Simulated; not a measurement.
# Debugging a many-body input for SrZrO3 (P4mm)

Aim: the G0W0 gap of SrZrO3 (P4mm). The first input has a fault.

Calculated with an electronic-structure code; G0W0 on LDA, plane waves, PAW; PAW set soft_1.

## (1) Set-up

It takes space group P4mm (No. 99, tetragonal). Conventional cell: a = 4.177 Å, b = 4.177 Å, c = 4.275 Å, α = 90.00°, β = 90.00°, γ = 90.00°. Sr has 12 O at 2.68 to 3.34 Å nearest. Nearest to Zr lie 6 O at 2.03 to 2.25 Å. Nearest to O lie 2 Zr at 2.03 to 2.25 Å and 4 Sr at 2.97 Å. O has 2 Zr at 2.10 Å and 4 Sr at 2.68 to 3.34 Å nearest. Farther neighbours and most contacts between anions are not listed.

The cell and positions are those that the Materials Project relaxed with its own functionals (PBE, PBE+U or r2SCAN), kept fixed.

## (2) First try

input.yaml reads:

```yaml
crystal:
  lattice:
    - [4.176861, 0.0, 0.0]
    - [0.0, 4.176861, 0.0]
    - [0.0, 0.0, 4.274988]
  atoms:
    - { symbol: Sr, position: [0.5, 0.5, 0.558984] }
    - { symbol: Zr, position: [0.0, 0.0, 0.004599] }
    - { symbol: O, position: [0.0, 0.0, 0.479002] }
    - { symbol: O, position: [0.5, 0.0, 0.950708] }
    - { symbol: O, position: [0.0, 0.5, 0.950708] }
kpoints:
  mp_grid: { grid: [4, 4, 4] }
hamiltonian:
  xc: lda
  pseudopotentials: { kind: paw, paw: { folder: soft_1 }, xc_functional: pbe }
scf:
  occupations: { method: fixed }
gw:
  n_empty_bands: 2
  ecut_chi: 80
  qp_bands: [v2, c2]
  qp_kpoints: band_edges
  screening: { model: contour_deformation }
```

On the command line:

```
$ dft run input.yaml --threads 3 --pin off --max-ram 92160MiB --backend cuda --events-out ev --progress --plain --runs-dir out --devices 1 --max-vram 13GiB
```

Numbers of over 12 decimals in the logs are rounded to 6 here.

Log:

```text
GPUs: using 1 of 1 available (devices: 1).
Engine: dft, x86_64-unknown-linux-gnu
Pseudopotentials: kind: paw
Pseudopotential: Sr, paw, valence charge 10, recommended cutoff 420 eV (normal), soft_1/Sr.paw
Pseudopotential: Zr, paw, valence charge 12, recommended cutoff 420 eV (normal), soft_1/Zr.paw
Pseudopotential: O, paw, valence charge 6, recommended cutoff 420 eV (normal), soft_1/O.paw
Functional definition: SPW92
  exchange = slater_x
  correlation = pw_c
device memory: the entry about to start is reckoned to put 0.7 GiB on a device that reports 32.0 GiB free (of which the cap on the GPU budget leaves the run 13.0 GiB)
GPU FFT provider: cuFFT
GPU libraries: cuBLAS 13.8.2, cuFFT 12.4.0, cuSOLVER 12.3.4
Crystal: 5 atoms, lattice volume = 74.582 Å³
Basis set: ecut = 420 eV, 1407 PW (Γ)
Bands: 25, of which v1, the nominal top of the filled ones, is band 20 counted from 1 (19 counted from 0)
Symmetry: 8 space group operations
Space group: P4mm (ITA 99), of the structure as read, at distance tolerance 4.2e-5 Å
k-points: 18 of 64 (time reversal used)
Non-local potential: Sr, projectors of the file, l = 0: 3, l = 1: 2, l = 2: 2
Non-local potential: Zr, projectors of the file, l = 0: 3, l = 1: 2, l = 2: 2, l = 3: 1
Non-local potential: O, projectors of the file, l = 0: 2, l = 1: 2, l = 2: 1
PAW form: soft (Blöchl's): semilocal exchange-correlation on the pseudo side does not see the compensation charge
PAW frozen core: Sr, regenerated for the run's functional, and the local potential with it (the file was generated under x = pbe(κ = 0.804, μ = 0.219515), c = pbe(β = 0.066725))
PAW frozen core: Zr, regenerated for the run's functional, and the local potential with it (the file was generated under x = pbe(κ = 0.804, μ = 0.219515), c = pbe(β = 0.066725))
PAW frozen core: O, regenerated for the run's functional, and the local potential with it (the file was generated under x = pbe(κ = 0.804, μ = 0.219515), c = pbe(β = 0.066725))
PAW one-centre angular grid: Sr, 110 points (default); XC on 64 Gauss nodes
PAW one-centre angular grid: Zr, 590 points (default); XC on 64 Gauss nodes
PAW one-centre angular grid: O, 110 points (default); XC on 64 Gauss nodes
Initial density: superposition of atomic densities (chi_scale 0.1, normalization cell, long waves kept (reshape's long-wave potential 0.00 eV rms))
Initial wavefunctions: pseudopotential atomic-orbital guess
GPU buffer pool allocated for 27000 grid points (all kernels)
GPU transforms: local potential and band sums: pruned to the plane-wave sphere, on 27×27×30
Functional: x = slater, c = lda
SCF iter   1: F=—  HF=-9197.164175 eV  |F-HF|=—  |Δ(HF+E_count)|=         —  Δρ=5.83e-2  dr2=1.92e0  ethr=3.10e-3  ⟨swp⟩=5.4  Hψ=2167  notcnv=0  defer=35
preconditioner: auto → Resta (q_TF=auto, 2.459 Å⁻¹)  ε∞=4.3  [insulator: Δε(μ)=2.618 eV  Ē_g=12.875 eV  n_scr=18 (ndim 8)  ℏωp=23.6 eV  f_vac=0.000  ε∞_Penn≈4.3]
SCF iter   2: F=—  HF=-9196.807404 eV  |F-HF|=—  |Δ(HF+E_count)|=   3.57e-1  Δρ=2.54e-2  dr2=5.51e-1  ethr=3.10e-3  ⟨swp⟩=2.9  Hψ=935  notcnv=0  defer=38
SCF iter   3: F=—  HF=-9196.723156 eV  |F-HF|=—  |Δ(HF+E_count)|=   8.42e-2  Δρ=1.41e-2  dr2=1.35e-1  ethr=1.38e-3  ⟨swp⟩=3.0  Hψ=745  notcnv=0  defer=47
SCF iter   4: F=—  HF=-9196.697438 eV  |F-HF|=—  |Δ(HF+E_count)|=   2.57e-2  Δρ=3.24e-3  dr2=5.93e-3  ethr=3.38e-4  ⟨swp⟩=2.8  Hψ=886  notcnv=0  defer=51
SCF iter   5: F=—  HF=-9196.699266 eV  |F-HF|=—  |Δ(HF+E_count)|=   1.83e-3  Δρ=3.58e-3  dr2=7.78e-3  ethr=1.48e-5  ⟨swp⟩=2.6  Hψ=826  notcnv=0  defer=52
SCF iter   6: F=—  HF=-9196.697706 eV  |F-HF|=—  |Δ(HF+E_count)|=   1.56e-3  Δρ=2.86e-4  dr2=5.64e-5  ethr=1.48e-5  ⟨swp⟩=2.2  Hψ=691  notcnv=0  defer=50
SCF iter   7: F=—  HF=-9196.697716 eV  |F-HF|=—  |Δ(HF+E_count)|=   9.71e-6  Δρ=5.29e-5  dr2=2.50e-6  ethr=1.41e-7  ⟨swp⟩=2.5  Hψ=875  notcnv=0  defer=47
SCF iter   8: F=-9196.697716 eV  HF=-9196.697716 eV  |F-HF|=3.91e-9  |Δ(HF+E_count)|=   2.21e-8  Δρ=8.82e-6  dr2=6.86e-8  ethr=2.50e-10  ⟨swp⟩=10.1  Hψ=2582  notcnv=0
SCF 1 converged in 8 iterations: F = -9196.697716 eV  dr2 = 6.86e-8
[...]
device memory: the entry about to start is reckoned to put 0.8 GiB on a device that reports 31.8 GiB free (of which the cap on the GPU budget leaves the run 13.0 GiB)
NSCF: frozen V_eff on 18 k-points, pencils in batches of 32, up to order 100
[...]
device memory: the entry about to start is reckoned to put 0.6 GiB on a device that reports 31.8 GiB free (of which the cap on the GPU budget leaves the run 13.0 GiB)
NSCF: frozen V_eff on 18 k-points, pencils in batches of 32, up to order 108
SCF converged after 8 iterations
Free energy (F): -9196.697716 eV
Harris-Foulkes:  -9196.697716 eV  (|F-HF|=3.91e-9)
Internal energy: -9196.697716 eV  (E = F + TS)
E sigma→0 (E₀):  -9196.697716 eV
Fermi energy:    7.982274 eV
--- Per-component energies (eV) ---
  E_band       = -208.038416
  E_kinetic    = 1049.314264
  E_local      = -2375.523436  (includes V_loc(G=0)·N_el)
  E_nonlocal   = 475.101919
  E_hartree    = 763.635867
  E_xc         = -539.511101
  E_vxc        = -611.109903  (∫ρ·V_xc dr)
  E_paw        = -5904.920637  (= ΣΔE_a)
  E_vpaw       = -273.097783  (= ΣTr[D̂ρ^β])
  E_aug_tail   = 0.002313  (compensation charges beyond the density's cutoff)
  E_ewald      = -2665.752204
  E_core_change = 0.955299  (= ΣΔE_core)
  E_smearing   = -0.000000  (= −TS)
  E_closure    = 0.000000  (closes the sum)
  Σ components = -9196.697716   (vs F -9196.697716, Δ=0.00e0)
--- Band table (eV; the first three rows and the last of 18) ---
  k-point 0: bands = [... 16 lower, 6.9719, 7.4424, 7.4424, 7.6166, 11.2023, 11.7886, 11.7886, 12.0404, ... 1 higher]
  k-point 1: bands = [... 16 lower, 6.5710, 6.5710, 7.5332, 7.5332, 11.3523, 12.6859, 12.6859, 13.1117, ... 1 higher]
  k-point 2: bands = [... 16 lower, 6.3121, 6.3304, 7.5597, 7.5597, 11.5248, 13.7024, 13.7024, 14.4292, ... 1 higher]
  k-point 17: bands = [... 16 lower, 4.8700, 7.8374, 7.9710, 7.9710, 14.0868, 14.0868, 14.2671, 14.2979, ... 1 higher]
```

Elapsed: 8.6 s, on 1 × NVIDIA H100 80GB HBM3 (shared by 6 runs) with 3 threads of AMD EPYC 7R13 (Zen 3), shared host; peak memory 0.9 GiB.

In the SCF lines HF is the Harris–Foulkes energy and dr2 the Hartree energy of the density residual, in eV; the loop may stop once dr2 is under the threshold and the program's other checks hold. Hψ counts applications of the Hamiltonian.

Q: What is the fault?

The self-consistent loop converged; the step after it was not made. The program's words: G₀W₀ refused: the quasiparticle rows reach c2, inside the degenerate multiplet of c2 to c3 at k-index 0, which gw.n_empty_bands = 2 cuts: a row's own level would stand in its own sum at a weight under one; raise gw.n_empty_bands to 3 or more, or end gw.qp_bands at c1 or below

The fault: two empty bands. The screening and the self-energy are sums over empty states, and two bands hold almost none of them; where the cut also splits a degenerate level, the program refuses for that.

## (3) A better input

G0W0 replaces the xc potential by the self-energy, built once from these orbitals. Only a window of levels is corrected, while the sums run over the empty bands that the input names. This step takes PAW set soft_1 files.

input.yaml, as its differences from that of step 2:

```diff
@@ -19,4 +19,4 @@
 gw:
-  n_empty_bands: 2
-  ecut_chi: 80
+  n_empty_bands: 97
+  ecut_chi: 69
   qp_bands: [v2, c2]
```

Log:

```text
GPUs: using 1 of 1 available (devices: 1).
[...]
GPU FFT provider: cuFFT
GPU libraries: cuBLAS 13.8.2, cuFFT 12.4.0, cuSOLVER 12.3.4
Crystal: 5 atoms, lattice volume = 74.582 Å³
Basis set: ecut = 420 eV, 1407 PW (Γ)
Bands: 25, of which v1, the nominal top of the filled ones, is band 20 counted from 1 (19 counted from 0)
[... 1 set-up line as in the run before ...]
[...]
k-points: 18 of 64 (time reversal used)
[...]
GPU buffer pool allocated for 27000 grid points (all kernels)
[...]
SCF iter   1: F=—  HF=-9197.164175 eV  |F-HF|=—  |Δ(HF+E_count)|=         —  Δρ=5.83e-2  dr2=1.92e0  ethr=3.10e-3  ⟨swp⟩=5.4  Hψ=2167  notcnv=0  defer=35
[...]
SCF iter   8: F=-9196.697716 eV  HF=-9196.697716 eV  |F-HF|=3.91e-9  |Δ(HF+E_count)|=   2.21e-8  Δρ=8.82e-6  dr2=6.86e-8  ethr=2.50e-10  ⟨swp⟩=10.1  Hψ=2582  notcnv=0
SCF 1 converged in 8 iterations: F = -9196.697716 eV  dr2 = 6.86e-8
[...]
0    19      7.4424   -25.7053     4.6531   -20.8597  0.7540     7.2493     7.2498  root
     0    20      7.6166   -26.4778     4.8492   -21.4309  0.7541     7.4183     7.4188  root
     0    21     11.2023    -9.5170    -4.6310   -15.6753  0.8118    12.7558    12.7296  root
     0    22     11.7886   -10.3540    -4.4479   -16.3463  0.8057    13.3604    13.3329  root
     1    19      7.5332   -26.1569     4.7777   -21.1787  0.7540     7.3322     7.3327  root
     1    20      7.5332   -26.1569     4.7777   -21.1787  0.7540     7.3322     7.3327  root
     1    21     11.3523    -9.7105    -4.7071   -15.9690  0.8095    12.9317    12.9036  root
     1    22     12.6859   -11.2853    -4.6021   -17.5311  0.7927    14.3662    14.3296  root
[...]
17    19      7.9710   -25.3463     4.6499   -20.4852  0.7488     7.7592     7.7598  root
    17    20      7.9710   -25.3463     4.6499   -20.4852  0.7488     7.7592     7.7598  root
    17    21     14.0868    -8.1417    -4.3787   -14.0400  0.8135    15.6362    15.6064  root
    17    22     14.0868    -8.1417    -4.3787   -14.0400  0.8135    15.6362    15.6064  root
[key lines of the parts left out:]
SCF converged after 8 iterations
Free energy (F): -9196.697716 eV
Fermi energy:    7.982274 eV
```

The job ended after 18 s (1 × NVIDIA H100 80GB HBM3 (shared by 6 runs) with 3 threads; peak memory 1.1 GiB; 22 s of CPU time).

This step gave:

- bands summed: 117
- RPA ε∞ on this mesh (eigenvalues): 4.445, 4.447, 4.447
- plane waves in the screening matrix: 93
- q-points in the mesh: 64
- G0W0 gap on the mesh: 4.958 eV
- k of the valence top: 0, -0.5, -0.5
- k of the conduction bottom: 0, 0, 0
- starting gap on the mesh: 3.220 eV
- Z at the valence top: 0.7489
- Z at the conduction bottom: 0.8118
- least direct G0W0 gap on the computed points: 5.311 eV

The gap on the mesh goes from 3.22 eV to 4.96 eV, a correction of +1.74 eV. Between the two edge states, bare exchange in place of the xc potential would open the gap by 11.02 eV, and correlation takes back 9.28 eV.

## (4) Summary of results

| Property | Result |
| --- | --- |
| first try | the many-body step was refused after 8.6 s |
| better run | G0W0 gap on the mesh 4.96 eV (4×4×4 mesh, 97 empty bands, screening to 69 eV, PAW set soft_1 files) |

The second run differs in: empty bands and screening cutoff (eV). Bands and cutoff are finite, so the gap is not at the basis limit. The miss can reach some tenths of an eV and take either sign; the mesh is an error of its own. The 4×4×4 mesh is coarse for this cell (its supercell is 17 Å along the shortest edge). The RPA ε∞ on it, from the LDA start, is 4.44 and 4.45; such meshes misread the long-range screening, most where the gap is narrow. The many-body steps are scalar-relativistic: spin-orbit coupling is not in them.

[Paths, hosts, dates, memory and timing lines, banners, echoed tables and standing remarks are left out of the program output.]

[Logs are printed without paths, hosts, clocks, repeated set-up lines and the standing remarks that a program may print on its own settings, such as how far it seeks lower states.]

[Runs of the session that timed out or met a known fault of the program may be left out.]

[Cells called generated may have been cut or substituted from an entry of the Crystallography Open Database or the Materials Project.]

[Hosts, paths, dates, database ids (printed as entryN), source tags and the programs' standing remarks are cut or masked in the printed files.]
